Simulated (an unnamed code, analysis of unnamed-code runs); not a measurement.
# Formation energy and levels of the complex NVH in C (Fd-3m)

Charge states of NVH in C (Fd-3m), set against the band edges. Model: a cell of 64 host atoms with 1 site emptied, 1 N put on a site of the host and 1 H added.

Calculated with the unnamed code; place-levels on r2SCAN runs: charge-transition levels and formation energies with image-charge correction and potential alignment at the atomic sites.

**Measured values to reproduce.**

For C, diamond (bulk crystal), “Enhanced Electron Emission Performance and Air‐Surface Stability in ScO‐Terminated Diamond for Thermionic Energy Converters” (2024, pmc:11600692) quotes earlier work: band gap (experimental band gap used as input) 5.47 eV [Literature experimental gap used as input, no source or temperature given; indirect gap …].

### 1. The structure

The cell holds 64 atoms: 62 C, 1 N and 1 H. Cell: a = 7.121 Å, b = 7.121 Å, c = 7.121 Å, α = 90.0°, β = 90.0°, γ = 90.0°. It derives from C (space group Fd-3m). Nearest the centre at fractional (0.500, 0.500, 0.500): H64 at 0.44 Å, C23 at 1.54 Å, C38 at 1.54 Å, C60 at 1.54 Å, N16 at 1.54 Å, C28 at 2.52 Å, C19 at 2.52 Å, C12 at 2.52 Å.

The host's dielectric constants go in as inputs: 5.87 for the electrons alone, 5.87 with the ions, from a response run on this crystal (DFPT, PBEsol) at that run's own cell.

The cell's shortest repeat is 7.1 Å.

### 2. The runs of each charge state

Levels follow from differences of total energies between charge states, each relaxed by itself.

Each atom starts 0.05 Å or so off its site in a random direction: a symmetric start keeps its symmetry, and would miss off-centre moves and Jahn–Teller distortions. Forces are taken at the zone centre alone. The cell holds 1 electron more than the neutral one, with a uniform background that keeps it neutral on the whole. The electron count is odd, so at least one spin is unpaired; this run locks the moment at 1 μB.

The sampling was tested on the host first: at the k-points planned (1x1x1 Gamma-centred) its energy lies 0.098 eV an atom from the dense-mesh value, so the final energies take a denser sampling.

One state's input; the others differ in charge, spin, start and seed, and in occupations where the table says so.

Contents of qm1_M1.relax_smeared/input.yaml:

```yaml
crystal:
  lattice:
    - [7.1205178, 0.0, 0.0]
    - [0.0, 7.1205178, 0.0]
    - [0.0, 0.0, 7.1205178]
  atoms:
    - { symbol: C, position: [0.0, 0.0, 0.0] }
    - { symbol: C, position: [0.0, 0.25, 0.25] }
    - { symbol: C, position: [0.25, 0.0, 0.25] }
    - { symbol: C, position: [0.25, 0.25, 0.0] }
    - { symbol: C, position: [0.125, 0.125, 0.125] }
    - { symbol: C, position: [0.125, 0.375, 0.375] }
    - { symbol: C, position: [0.375, 0.125, 0.375] }
    - { symbol: C, position: [0.375, 0.375, 0.125] }
    - { symbol: C, position: [0.0, 0.0, 0.5] }
    - { symbol: C, position: [0.0, 0.25, 0.75] }
    - { symbol: C, position: [0.25, 0.0, 0.75] }
    - { symbol: C, position: [0.25, 0.25, 0.5] }
    - { symbol: C, position: [0.125, 0.125, 0.625] }
    - { symbol: C, position: [0.125, 0.375, 0.875] }
    - { symbol: C, position: [0.375, 0.125, 0.875] }
    - { symbol: "N", position: [0.375, 0.375, 0.625] }
    - { symbol: C, position: [0.0, 0.5, 0.0] }
    - { symbol: C, position: [0.0, 0.75, 0.25] }
    - { symbol: C, position: [0.25, 0.5, 0.25] }
    - { symbol: C, position: [0.25, 0.75, 0.0] }
    - { symbol: C, position: [0.125, 0.625, 0.125] }
    - { symbol: C, position: [0.125, 0.875, 0.375] }
    - { symbol: C, position: [0.375, 0.625, 0.375] }
    - { symbol: C, position: [0.375, 0.875, 0.125] }
    - { symbol: C, position: [0.0, 0.5, 0.5] }
    - { symbol: C, position: [0.0, 0.75, 0.75] }
    - { symbol: C, position: [0.25, 0.5, 0.75] }
    - { symbol: C, position: [0.25, 0.75, 0.5] }
    - { symbol: C, position: [0.125, 0.625, 0.625] }
    - { symbol: C, position: [0.125, 0.875, 0.875] }
    - { symbol: C, position: [0.375, 0.625, 0.875] }
[... 26 lines left out ...]
    - { symbol: C, position: [0.75, 0.5, 0.75] }
    - { symbol: C, position: [0.75, 0.75, 0.5] }
    - { symbol: C, position: [0.625, 0.625, 0.625] }
    - { symbol: C, position: [0.625, 0.875, 0.875] }
    - { symbol: C, position: [0.875, 0.625, 0.875] }
    - { symbol: C, position: [0.875, 0.875, 0.625] }
    - { symbol: H, position: [0.464353, 0.535647, 0.464353] }
  host:
    repeats: [2, 2, 2]
    atoms:
      - { symbol: C, position: [0.0, 0.0, 0.0] }
      - { symbol: C, position: [0.0, 0.5, 0.5] }
      # ... 6 more atoms of the perfect host
total_charge: -1
basis:
  ecutwfc: 500
  xc_grid: 2
hamiltonian:
  xc: r2scan
kpoints:
  mp_grid: { grid: [1, 1, 1] }
magnetization:
  spin_polarized: true
  initial_magnetization: 1
  spin_locking: { lock_magnetization: hard }
scf:
  occupations: { method: fermi_dirac, width: 0.01 }
  max_iter: 60
output:
  forces: true
  charged_corrections:
    epsilon: 5.87
    static_epsilon: 5.87
    defect_position: [0.5, 0.5, 0.5]
relax:
  f_tol: 0.01
  max_steps: 80
  random_displacement: { amplitude: 0.05, seed: 4202 }
checkpoint:
  write: "../qm1_M1.relax_smeared.run"
  compress: false
  write_wavefunctions: true
  write_every: 100000
```

On the command line:

```console
dft run input.yaml --threads 4 --pin off --max-ram 8478MiB --backend cpu --events-out ev --progress --plain --runs-dir out
```

The relaxed structure is kept and the sampling changed to a 2×2×2 shifted mesh.

The run of this state that the levels use, under r2SCAN:

Contents of qm1_M1.point/input.yaml:

```yaml
crystal:
  checkpoint: "../qm1_M1.relax_smeared.run"
  host: checkpoint
total_charge: -1
basis:
  ecutwfc: 500
  xc_grid: 2
hamiltonian:
  xc: r2scan
kpoints:
  mp_grid: { grid: [2, 2, 2], shift: [0.5, 0.5, 0.5] }
magnetization:
  spin_polarized: true
  initial_magnetization: 1
  spin_locking: { lock_magnetization: hard }
scf:
  occupations: { method: fermi_dirac, width: 0.01 }
  max_iter: 60
output:
  forces: true
  eigenvalues: true
  charged_corrections:
    epsilon: 5.87
    static_epsilon: 5.87
    defect_position: [0.5, 0.5, 0.5]
  eigenstates: { localisation: true }
  populations: true
  efg: {}
  band_densities: [{ bands: [v1, v1] }, { bands: [c1, c1] }]
  write_density: true
  write_potential: true
  volumetric_format: npy
checkpoint:
  read: "../qm1_M1.relax_smeared.run"
  write: "../qm1_M1.point.run"
  compress: false
  write_wavefunctions: false
  write_every: 100000
```

Relaxations under r2SCAN at the zone centre alone; times on 4 threads of Arm Neoverse V2, shared host:

```
charge  moment (μB)  occupations    outcome  steps  largest displacement against the far atoms (Å)  time
     0            0  fermi-dirac  converged      7                                            0.17  27 s
    −1            1  fermi-dirac  converged      6                                            0.16  65 s
```

Single points under r2SCAN at a 2×2×2 shifted mesh; times on 4 threads of Arm Neoverse V2, shared host:

```
charge  moment (μB)  occupations    outcome  time
     0            0  fermi-dirac  converged  21 s
    −1            1  fermi-dirac  converged  85 s
```

Distances (Å) from the ideal centre to the nearest atoms after relaxation with r2SCAN:

```
charge  moment (μB)      1.      2.      3.      4.      5.      6.
    −1            1  H 0.59  C 1.66  C 1.66  C 1.67  N 1.70  C 2.48
     0            0  H 0.60  C 1.65  C 1.67  C 1.67  N 1.69  C 2.46
```

### 3. place-levels, r2SCAN

A charged cell interacts with its images and the background, and its potential has another zero than the host's. place-levels removes the first by a point-charge model, screened by the static dielectric constant since the ions have relaxed around the charge, and the second by comparing potentials at atoms far from the defect.

The host is a run of the defect-free crystal in the same cutoffs, grids and k-points, so that basis and sampling errors cancel in part in the differences. The host is run in a cell of 8 atoms on a matching mesh. Its band edges are searched through the zone by a band path, so the gap is smaller than, or equal to, that on the mesh. Chemical potentials are energies per atom of C (diamond), N (N2 molecule) and H (H2 molecule), run with the same functional and cutoff. Carbon is taken as diamond, which semilocal functionals can put about 0.1 eV an atom over graphite.

Contents of levels.point.yaml:

```yaml
host:
  run: host.point.run
states: [q0.point.run, qm1_M1.point.run]
geometry_from:
  q0.point.run: q0.relax_smeared.run
  qm1_M1.point.run: qm1_M1.relax_smeared.run
chemical_potentials:
  C:
    energy: -251.555749
    dataset: <sha256 of the dataset>
  "N":
    energy: -384.812052
    dataset: "<sha256 of the dataset>"
  H:
    energy: -15.945667
    dataset: "<sha256 of the dataset>"
epsilon: 5.87
static_epsilon: 5.87
vertical:
  - { from: qm1_M1.point.run, to: qm1_M1.point_neutral.run }
```

On the command line:

```console
dft place-levels levels.point.yaml -- --threads 4 --pin off --max-ram 8478MiB
```

Numbers of over 12 decimals in the logs are rounded to 6 here.

What it wrote:

```text
(0/-1) 1.911 eV above the valence edge, 2.450 eV under the conduction edge
formation energy of charge 0: +5.121 eV with the Fermi level at the valence edge
formation energy of charge -1: +7.032 eV with the Fermi level at the valence edge
vertical -1 to 0: no energy, since no alignment is typed
  the change from vertical[0].from (qm1_M1.point.run) to vertical[0].to (qm1_M1.point_neutral.run): by its potential at epsilon 5.87 it stands at 0.642 0.503 0.498, with an rms radius of about 2.3 Å (0.9 1.5 1.5 Å across the planes of the cell's vectors); [...]
  edges by r2scan, gap 4.361 eV; the host is sampled to repeats of 20.14 Å
  the defect's cells are sampled to repeats of 20.14 Å, like sampling
  charge 0: +0.000 eV for its dipole among its images, +0.000 omitted
  charge -1: -15976.8070 eV with its correction of +0.683 eV, at epsilon 5.87, aligned at sites: -0.1939 eV, mean over 35 atomic sites at or beyond 3.56 Å from the defect at [0.5000, 0.5000, 0.5000], with +0.000000 for the charge's moments and without [...]
  of states[1] (qm1_M1.point.run): it parts from the run at its places by a charge that spreads by about 1.5 Å along one vector (1.2 Å or more is wide), by its potential at epsilon 5.87, taken for that of held ions (one typed too small widens it), where the [...]
  of vertical[0].from (qm1_M1.point.run): stability_check_not_made; [...]
```

Elapsed: 0.19 s, on 4 threads of Arm Neoverse V2, shared host.

Levels between the charges placed, in eV above the valence top:

```
        gap (eV)  (0/−1)
r2SCAN      4.36    1.91
```

Corrections by state:

```
charge  moment (μB)  image terms and alignment (eV)  band filling (eV)  ε used  over the lowest of its charge, as the program ranks them, band filling apart (eV)
     0          0.0                           0.000                  -       -                                                                              0.000
    −1          1.0                           0.683                  -    5.87                                                                              0.000
```

The charged structures listed were also run neutral, and place-levels reads from each pair, by the potential or the spins, how wide the charge is by which they differ; that can be the carrier of either run.

```
charge  rms radius (Å)  spread where it is widest against the cell (Å)  wide from (Å)  reading
    −1             2.3                                            1.50           1.23     wide
```

The neutral runs of these pairs need not share the spin of the lowest neutral state, and very wide values only mean spread over the cell.

From the program's caveats on the states, each cut to its opening words:

- charge −1 (1 μB): it parts from the run at its places by a charge that spreads by about 1.5 Å along one vector (1.2 Å or more is wide), by its potential at epsilon 5.87, taken [...]
- charge −1 (1 μB): flagged: stability check not made

Chemical potentials of the elements' reference phases, run alike. Formation energies (elemental references), with the Fermi level at the valence top and at the conduction bottom (gap 4.36 eV):

```
charge  at valence top (eV)  at conduction bottom (eV)  correction included (eV)
     0                 5.12                       5.12                      0.00
    −1                 7.03                       2.67                      0.68
```

```tsv
Fermi level (eV)	lowest formation energy (eV)
0.00	5.12
0.40	5.12
0.79	5.12
1.19	5.12
1.58	5.12
1.98	5.05
2.38	4.65
2.78	4.26
3.17	3.86
3.57	3.46
3.97	3.07
4.36	2.67
```

### 4. Outcome

| Item | Value |
| --- | --- |
| gap of the host | 4.36 eV (r2SCAN) |
| level (0/minus 1) | 1.91 eV above the valence top |
| lowest of the charges placed, just above the valence top (0.02 eV) | 0 |
| lowest of the charges placed, just below the conduction bottom (0.02 eV) | −1 |
| lowest formation energy at mid-gap of the charges run, elemental references | 4.85 eV |

In words: Of the charges placed (−1 and 0), the lowest changes at 1.91 eV (0/−1) above the valence top, in a gap of 4.36 eV. Charges above 0 and below −1 were not placed, so these runs say nothing of levels that involve them. States placed: 0 at 0 μB; −1 at 1 μB. Other spin states or structures, where not listed, weren't placed. N and H is taken at its element; compounds, which aren't counted here, bound the chemical potentials and would shift these formation energies. Charge 0 ran without spin polarisation alone, with filled and empty levels under 1 eV apart; a triplet, if lower, would move its levels. Limits: the images are only 7.1 Å apart; r2SCAN makes the gap too small and tends to spread out bound carriers; where a gas molecule sets a chemical potential or the host's formation energy, its binding is uncorrected; force components of up to 0.45 eV/Å remain in a run at the final settings.

Comparison with the measured values:

| quantity | measured | r2SCAN |
| --- | --- | --- |
| band gap (least gap of the host) (eV) | 5.47 | 4.36 (-1.11 eV) |

Measured values from pmc:11600692 (2024).

Verdict: The band gap is off by -1.11 eV: a clear miss. Local and semilocal functionals usually give gaps below the measured ones. Zero-point and thermal motion shift the measured gap.

[Logs are printed without paths, hosts, clocks, repeated set-up lines and the standing remarks that a program may print on its own settings, such as how far it seeks lower states.]

[Hosts, paths, dates, database ids (printed as entryN), source tags and the programs' standing remarks are cut or masked in the printed files.]

[Where a table of states has a column of steps, it counts the stored structures, which are thinned; the runs took as many ionic steps or more.]

[A defect's name tells the site on which it was built; relaxed atoms can leave that site.]

[For some hosts the program warned that the k-mesh of the response run may be too coarse for force constants and the static dielectric constant; such warnings are not shown here.]
